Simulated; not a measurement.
# Charge state −1 of Lu_B in BP (F-43m), part 2 of 2

How does the lattice of BP (F-43m) respond to Lu_B at charge −1, and which states lie at the filling edge? The model is a cell of 54 host atoms with 1 B taken out and 1 Lu put in.

Plane-wave PAW DFT, r2SCAN; relaxation and single points of a defect supercell at fixed charge in a uniform background.

So far. Step 2 (Relaxing the atoms, r2SCAN): Among the atoms that came to bonding distance: P22–P4 2.45 Å (from 3.21); P22–P34 2.45 Å (from 3.21).

### Step 3. Single point on the relaxed structure

Level of this step: plane-wave PAW DFT, r2SCAN; single point of a charged defect supercell on the structure relaxed with r2SCAN; PAW set soft_1.

This run also reports how far each state near the gap is spread, and the spin density at the nuclei.

Contents of qm1_M1.point/input.yaml:

```yaml
crystal:
  checkpoint: "../qm1_M1.relax.run"
  host: checkpoint
total_charge: -1
basis:
  ecutwfc: 500
  xc_grid: 2
hamiltonian:
  xc: r2scan
  pseudopotentials: { kind: paw, paw: { folder: soft_1 } }
kpoints:
  mp_grid: { grid: [2, 2, 2], shift: [0.5, 0.5, 0.5] }
magnetization:
  spin_polarized: true
  initial_magnetization: 1
  spin_locking: { lock_magnetization: hard }
scf:
  occupations: { method: fixed }
  max_iter: 60
output:
  forces: true
  eigenvalues: true
  charged_corrections:
    epsilon: 9.31
    static_epsilon: 9.42
    defect_position: [0.666667, 0.333333, 0.666667]
  eigenstates: { localisation: true }
  populations: true
  efg: {}
  band_densities: [{ bands: [v1, v1] }, { bands: [c1, c1] }]
  write_density: true
  write_potential: true
  volumetric_format: npy
checkpoint:
  read: "../qm1_M1.relax.run"
  write: "../qm1_M1.point.run"
  compress: false
  write_wavefunctions: false
  write_every: 100000
```

The run is started by

```console
$ dft run input.yaml --threads 4 --pin off --max-ram 7536MiB --backend cpu --events-out ev --progress --plain --runs-dir out
```

Numbers of over 12 decimals in the logs are rounded to 6 here.

Log:

```text
[...]
crystal.checkpoint: the structure is that of <dir>, a `relax` run, at its step 12: its result, under r2scan at a charge of -1 e; 54 atoms read, 0 with a starting moment; crystal.structure_sha256 for this input is
Lu: projections on atomic orbitals take those of the free atom [Kr 4d10] 4f14 5s2 5p6 5d1 6s2, of charge +0.00 (hamiltonian.pseudopotentials.projection_atoms); the dataset's partial waves leave at most 4.6e-5 of an orbital's norm unspanned inside its sphere
Lu: output.efg is read without spin–orbit coupling, which moves field gradients at and beside such atoms by some per cent and up to a factor of two; PAW files take it under magnetization.noncollinear and magnetization.spin_orbit
[...]
Crystal: 54 atoms, lattice volume = 630.129 Å³
Basis set: ecut = 500 eV, 16049 PW (Γ), exchange–correlation on 144×144×144 points (8 copies of the dense FFT grid, shifted against one another)
Bands: 174, of which v1, the nominal top of the filled ones, is band 120 counted from 1 (119 counted from 0)
Symmetry: 1 space group operations
[...]
k-points: 4 of 8 (time reversal used)
[...]
Stability of the state it starts from, as read at its close in the collinear treatment: not read, because the mixer in use, unlike msr1, does not test its closes by its own steps (another_mixer); its run was given moments
Starting moments: Σ|m| = 1 μB on 54 of 54 sites; this step starts from the density that it was given
[...]
SCF iter   1: F=—  HF=-39321.634639 eV  |F-HF|=—  |Δ(HF+E_count)|=         —  Δρ=1.60e-6 (↑1.60e-6 ↓1.60e-6)  dr2=3.40e-8  dr2_τ=2.97e-10  dr2_m=1.29e-11  M=1.000 μB ∫|m|=1.034 μB  β_m=1.20  ethr=4.50e-11  ⟨swp⟩=3.5  Hψ=3309  notcnv=0
[...]
SCF iter   2: F=-39321.634639 eV  HF=-39321.634639 eV  |F-HF|=1.05e-8  |Δ(HF+E_count)|=   8.42e-9  Δρ=1.22e-6 (↑1.22e-6 ↓1.21e-6)  dr2=2.01e-8  dr2_τ=1.73e-10  dr2_m=1.20e-12  M=1.000 μB ∫|m|=1.034 μB  ethr=1.42e-11  ⟨swp⟩=8.0  Hψ=6661  notcnv=0
SCF 1 converged in 2 iterations: F = -39321.634639 eV  dr2 = 2.01e-8
[...]
this state was not tested for a lower state beside it, because the mixer in use, unlike msr1, does not test its closes by its own steps (another_mixer; see scf.mixing.algorithm and scf.lower_state_search)
SCF converged after 2 iterations
Magnetization: 1.0000 μB (120.0000 up, 119.0000 down)
Absolute magnetization: 1.0397 μB (∫|ρ↑−ρ↓|, with the PAW one-centre terms)
[...]
Per-site moments (μB) at R_I (Å): [(0.00238388, 0.808752), (0.00289934, 0.798808), (0.00552118, 0.807210), [... 51 left out ...]
Free energy (F): -39321.634639 eV
[...]
Internal energy: -39321.634639 eV  (E = F + TS)
E sigma→0 (E₀):  -39321.634639 eV
Fermi energy:    11.347103 (↑ 11.390593, ↓ 10.191184) eV
[...]
--- Forces (eV/Å), atoms counted from 1 ---
  atom   1  B      0.00176466    -0.00071649     0.00066368
  atom   2  P      0.00100071     0.00351563    -0.00230354
  [... 6 atoms left out ...]
  atom   9  B     -0.00378029     0.00011647     0.00280465
  [... 12 atoms left out ...]
  atom  22  P     -0.00524438     0.00310330     0.00951606
  [... 1 atom left out ...]
  atom  24  P      0.00132183     0.00597836    -0.00449709
  [... 3 atoms left out ...]
  atom  28  P      0.00454055    -0.00042131     0.00060775
  [... 8 atoms left out ...]
  atom  37  B      0.00156818     0.00200084    -0.00276866
  [... 2 atoms left out ...]
  atom  40  P      0.00449451     0.00691014    -0.00082788
  atom  41  B      0.00077638     0.00626775    -0.00416776
  [... 1 atom left out ...]
  atom  43  B      0.00025637    -0.00016689     0.00123707
  [... 3 atoms left out ...]
  atom  47  Lu    -0.00274325    -0.00423716    -0.00465356
  [... 3 atoms left out ...]
  atom  51  B      0.00116839     0.00184544     0.00235307
  [... 3 atoms left out ...]
  max |Σ_I F_I| component: 5.49e-3 eV/Å
--- PAW observables at the nuclei: V_zz in 10²¹ V/m², potentials from the cell's mean, atoms counted from 1 ---
  [... 16 lines on atoms farther from the defect left out ...]
  atom   9  B  V_zz =    +0.230244   η = 0.7933   by run symmetry: allowed
            electrostatic potential = -326.303178 V   contact ρ = 485.026475 e/Å³   contact ρ_s (e/Å³): all electrons +0.039749, valence +0.038581
  [... 24 lines on atoms farther from the defect left out ...]
  atom  22  P  V_zz =   -12.079790   η = 0.1076   by run symmetry: allowed
[...]
atom  24  P  V_zz =    -6.936013   η = 0.0093   by run symmetry: allowed
[...]
atom  28  P  V_zz =    -9.889085   η = 0.2858   by run symmetry: allowed
[...]
atom  37  B  V_zz =    -0.179823   η = 0.9925   by run symmetry: allowed
[...]
atom  40  P  V_zz =    -9.895818   η = 0.2851   by run symmetry: allowed
[...]
atom  41  B  V_zz =    +0.341831   η = 0.3384   by run symmetry: allowed
[...]
atom  43  B  V_zz =    -0.230080   η = 0.4531   by run symmetry: allowed
[...]
atom  47  Lu V_zz =   -33.520669   η = 0.3580   by run symmetry: allowed
[...]
atom  51  B  V_zz =    +0.229044   η = 0.7967   by run symmetry: allowed
[...]
--- Charged-cell corrections in eV (Makov–Payne, q = -1.000 e, ε = 9.310 of the electrons, 9.420 with the ions) ---
[...]
E_corr1          = +0.260537  (monopole, q²α_M/2εL)
  F Makov-Payne    = n/a  (the rows are of the electrons' constant alone; dft place-levels tells what screens the charge)
[...]
--- Band table (eV; the first three rows and the last of 8) ---
[...]
[... further k-points left out ...]
--- Löwdin populations: 54 sites ---
  site symbol       q [e]    m [muB]
     0      B      3.6496     0.0076
     1      P      4.2800     0.0080
  [... 6 atoms left out ...]
     8      B      3.6494     0.0113
  [... 12 atoms left out ...]
    21      P      4.5444     0.0417
  [... 1 atom left out ...]
    23      P      4.6044     0.0118
  [... 3 atoms left out ...]
    27      P      4.5823     0.0022
  [... 8 atoms left out ...]
    36      B      3.6583     0.0097
  [... 2 atoms left out ...]
    39      P      4.5822     0.0022
    40      B      3.6961     0.0441
  [... 1 atom left out ...]
    42      B      3.6678     0.0089
  [... 3 atoms left out ...]
    46     Lu     24.6950     0.2079
  [... 3 atoms left out ...]
    50      B      3.6493     0.0113
  [... 3 atoms left out ...]
  spilling = 0.008560 (of n_electrons = 239.000000)
--- Band densities, each state counted as filled ---
  window                                       electrons  max residual (eV)  cut levels
  bands: [v1, v1]                    1.000000 + 1.000000             4.5e-5           0
  bands: [c1, c1]                    1.000000 + 1.000000             2.6e-4           0
```

Elapsed: 66 s, on 4 threads of Arm Neoverse V1, shared host; peak memory 3.2 GiB.

From eigenstates.tsv, first k-point; energies on the run's zero. The participation number counts the atoms that a state is spread over, of 54; bands count from 0.

```tsv
spin	band	energy (eV)	occupation	participation	largest share on	share
down	113	8.521	1.00	47.2	P22	0.04
down	114	8.966	1.00	36.6	P24	0.08
down	115	9.105	1.00	43.7	P40	0.05
down	116	9.537	1.00	20.3	P22	0.17
down	117	9.903	1.00	25.8	Lu47	0.09
down	118	10.033	1.00	18.0	P40	0.13
down	119	11.304	0.00	23.7	Lu47	0.15
down	120	11.496	0.00	41.3	Lu47	0.08
down	121	11.588	0.00	51.5	Lu47	0.03
down	122	11.858	0.00	45.6	P26	0.03
down	123	11.895	0.00	43.9	P48	0.04
up	114	8.939	1.00	36.1	P24	0.09
up	115	9.088	1.00	43.5	P40	0.05
up	116	9.490	1.00	20.4	P22	0.17
up	117	9.863	1.00	26.2	Lu47	0.09
up	118	10.010	1.00	18.2	P40	0.13
up	119	11.125	1.00	20.3	Lu47	0.16
up	120	11.439	0.00	37.6	Lu47	0.09
up	121	11.545	0.00	51.0	Lu47	0.03
up	122	11.819	0.00	45.9	P26	0.03
up	123	11.848	0.00	44.6	P48	0.04
up	124	11.892	0.00	46.4	Lu47	0.04
```

Löwdin populations of the atoms near the centre, and their excess over far atoms of the same element, which can also hold differences between inequivalent host sites (the log counts sites from 0):

```tsv
atom	distance from the centre (Å)	electrons	excess
Lu47	0.76	24.695	-
P24	1.97	4.604	0.317
P40	2.22	4.582	0.295
P28	2.23	4.582	0.295
P22	2.97	4.544	0.257
B43	3.17	3.668	0.018
B9	3.21	3.649	0.000
B51	3.21	3.649	0.000
```

The largest moments in the atoms' spheres: Lu47 0.06, P22 0.03, B45 0.02, B41 0.01, B29 0.01, B17 0.01 μB.

Contact couplings A = (2/3) μ0 ge μB gN μN ρs / (2S h), for each element's most abundant magnetic isotope:

```tsv
atom	isotope	distance from the centre (Å)	contact spin density (e/Å³)	A (MHz)
P22	31P	2.97	0.996	267.2
P48	31P	5.87	0.209	56.1
P14	31P	5.87	0.204	54.6
P4	31P	4.93	0.202	54.2
P34	31P	4.92	0.202	54.1
P52	31P	3.73	0.188	50.5
P10	31P	3.74	0.188	50.5
P36	31P	3.75	0.176	47.4
P6	31P	3.76	0.176	47.3
P46	31P	3.80	0.176	47.3
```

Spin density in the ac plane at fractional y = 0.333, through the centre, with atoms of B and Lu within 0.45 Å of it.

Values in units of 1e-2 e/Å³, 13 rows by 16 columns, each cell a mean:
```
0.0 0.0 0.0 0.0 0.0 0.0 0.1 0.0 0.1 0.1 0.3 0.2 0.1 0.0 0.0 0.0
0.0 0.1 0.3 0.3 0.0 0.0 0.1 0.1 0.2 0.4 0.2 0.1 0.1 0.1 0.0 0.0
0.1 0.2 0.3 0.4 0.0 0.2 0.3 0.2 0.2 0.6 0.8 0.4 0.1 0.1 0.1 0.1
0.3 0.3 0.2 0.5 0.6 0.7 1.0 0.5 0.5 0.5 0.6 0.9 0.4 0.1 0.2 0.4
0.3 0.2 0.1 0.1 0.4 0.5 1.0 0.3 0.3 0.7 0.6 2.0 1.3 0.6 0.1 0.5
0.2 0.1 0.2 0.1 0.1 0.2 0.4 0.2 0.7 1.6 1.2 0.9 0.8 0.8 0.4 0.1
0.1 0.1 0.1 0.1 0.0 0.1 0.3 0.4 0.4 0.7 0.6 0.3 0.6 0.3 0.2 0.0
0.3 0.1 0.0 0.0 0.0 0.2 0.2 0.3 0.3 0.2 0.4 0.5 0.5 0.3 0.1 0.2
0.2 0.2 0.1 0.0 0.1 0.1 0.2 0.1 0.1 0.2 0.6 0.7 0.3 0.1 0.0 0.1
0.1 0.0 0.1 0.1 0.1 0.0 0.0 0.0 0.0 0.0 0.6 1.3 0.6 0.2 0.2 0.1
0.0 0.0 0.1 0.1 0.0 0.0 0.0 0.1 0.2 0.1 0.2 0.6 0.6 0.5 0.2 0.0
0.3 0.1 0.1 0.0 0.0 0.1 0.1 0.1 0.1 0.2 0.2 0.2 0.2 0.1 0.1 0.3
0.8 0.4 0.0 0.0 0.0 0.2 0.2 0.1 0.1 0.1 0.1 0.2 0.1 0.0 0.0 0.2
```
Columns run along a (9.6 Å), rows up along c (9.6 Å). Atoms in or near the plane, at fractional coordinates: B at (0.00, 0.00), B at (0.00, 0.34), B at (0.00, 0.67), B at (0.33, 0.00), B at (0.33, 0.33), B at (0.32, 0.67), B at (0.67, 0.00), B at (0.67, 0.32), Lu at (0.66, 0.59).

Valence density in the ac plane at fractional y = 0.333, through the centre, with atoms of B and Lu within 0.45 Å of it. It is the smooth field of the valence electrons, not physical close to the nuclei.

Ten steps, logarithmic in the rise over the least value, from '_' (0 e/Å³) to '@' (35 e/Å³), each cell a mean:
```
::::::::....::::::::::::::......::::..::::::....::::::
....::::::::::::::....::::::..::::::::..::::::::::::::
..........::..::............::..::............::..::..
..______....::::....______....::::....______....::::..
..________..::::....________........__________....::::
..__________..::::..__________......____________..::::
::....______..::::::..________..::..____________..::::
..::::........::....::..____..--==++--..______....::::
::::::::::..::::::::::....__..==##%%##==..........::::
::..::::::::::::::::::::......--##@@@@##--....::::::::
..........::..::................==##@@##==::..::::....
..______....::::....____..........--++++--........::..
..________....::....______............::..____....::::
....________..::::..________..........__________..::::
::..________..::::::..______....::::....________....::
..::..........::....::....__....::::..::..........::::
::::::::....::::::::::::........::::..::::::......::::
....::::::::::::::....::::::::::::::::::::::::..::::::
..........::..::............::..::::..........::..::..
..______....::::....______....::::....______....::::..
..________..::::....________..::::....________....::..
..__________..::::..__________..::::..__________..::::
::..________..::::::..________..::::::..________..::::
..::..........::....::..........::....::..........::..
```
Columns run along a (9.6 Å), rows up along c (9.6 Å). Atoms in or near the plane, at fractional coordinates: B at (0.00, 0.00), B at (0.00, 0.34), B at (0.00, 0.67), B at (0.33, 0.00), B at (0.33, 0.33), B at (0.32, 0.67), B at (0.67, 0.00), B at (0.67, 0.32), Lu at (0.66, 0.59).

Electrostatic potential energy in the ac plane at fractional y = 0.333, through the centre, with atoms of B and Lu within 0.45 Å of it. With pseudopotentials it is smooth inside the atoms' cores, unlike the true potential.

Ten even steps from '0' (-33 eV) to '9' (12 eV), each cell a mean:
```
016876773016877872016876773
657863367657863477547853367
899873147899873258888863147
999986447999986457999986447
999999878999999888999999878
799999866899999989999999876
269999731379998777899999841
017998830038997412479999850
115876773017997300037998874
657752367657898500003886567
899862147888888730001787436
899986447899878874113788656
899999878999888888766789877
899999877899998888888899876
379999841379999853589999841
027999840028999830038988850
015876772016877861016876773
657863467557864476336863467
889873147889862147888873247
999986447999985347999986457
999999778999998778999999878
899999877899999877899999877
379999841379999842479999841
027999840027999840038999840
```
Columns run along a (9.6 Å; values clipped at the 3rd and 97th percentile), rows up along c (9.6 Å). Atoms in or near the plane, at fractional coordinates: B at (0.00, 0.00), B at (0.00, 0.34), B at (0.00, 0.67), B at (0.33, 0.00), B at (0.33, 0.33), B at (0.32, 0.67), B at (0.67, 0.00), B at (0.67, 0.32), Lu at (0.66, 0.59).

From the caveats of place-levels on the r2SCAN run of this state at a 2×2×2 shifted mesh, each cut to its opening words:

- charge −1 (1 μB): it parts from the run at its places by a charge that spreads by about 2.1 Å along one vector (1.4 Å or more is wide), by its potential at epsilon 9.31, taken [...]
- charge −1 (1 μB): a band-filling correction moves a carrier to the host's band edge, which changes its energy by -0.293 eV
- charge −1 (1 μB): its alignment with the host at atomic sites is doubtful: the mean over the far sites moves by +0.0530 eV from their farther parts to their nearer, more than [...]
- charge −1 (1 μB): flagged: stability check not made

### Step 4. Outcome

| Item | Value |
| --- | --- |
| charge | −1 |
| total moment | 1.00 μB, locked in the input |
| energy gained in the first finished relaxation of this state as set up | 12.28 eV, from the randomly displaced start |
| largest displacement from the ideal sites | 1.01 Å |
| neighbours of Lu47 | P 2.36, P 2.42, P 2.42, B 2.57, P 2.59, B 2.90, B 2.90 Å |
| move of Lu47 off its site | 0.76 Å |
| states at the filling edge | highest filled above lowest empty |

**Reading.** At charge −1 the cell relaxes by 12.28 eV from its start (a figure that depends in part on that start) in its first finished relaxation; after the last one (r2SCAN) atoms stand up to 1.01 Å from the ideal sites. place-levels (r2SCAN) holds charge −1 at 1 μB, and puts (0/−1) at 1.50 eV (with band filling) above the valence top, with a gap of 1.41 eV. The energy fell by 12.280 eV from the randomly displaced start; against the sites as typed, P22 ends farthest off, by 1.01 Å, once the mean shift is taken out. Lu47 ends 0.76 Å from where it was put, so the defect's name tells the start alone. Against a neutral run at the same places, place-levels reads the difference in charge as wide (2.07 Å where it is widest against the cell, wide from 1.36 Å); the carrier so read can be that of either run. Under r2SCAN at a 2×2×2 shifted mesh, the highest filled level lies above the lowest empty one, over k-points or spin channels, which fixed occupations don't describe. Under r2SCAN at a 2×2×2 shifted mesh, the place-levels run that reads this state adds a band-filling term of -0.29 eV, which it does where it finds carriers beyond a band edge of the host. Under r2SCAN the spin or a carrier reads as spread out; as far as it is, those hyperfine couplings shrink as the cell grows and aren't those of a centre alone. Keep in mind: r2SCAN makes the gap too small and tends to spread out bound carriers; spin–orbit coupling, which can matter with heavy atoms, is left out.

[Logs are printed without paths, hosts, clocks, repeated set-up lines and the standing remarks that a program may print on its own settings, such as how far it seeks lower states.]

[Hosts, paths, dates, database ids (printed as entryN), source tags and the programs' standing remarks are cut or masked in the printed files.]

[A defect's name tells the site on which it was built; relaxed atoms can leave that site.]

[For some hosts the program warned that the k-mesh of the response run may be too coarse for force constants and the static dielectric constant; such warnings are not shown here.]
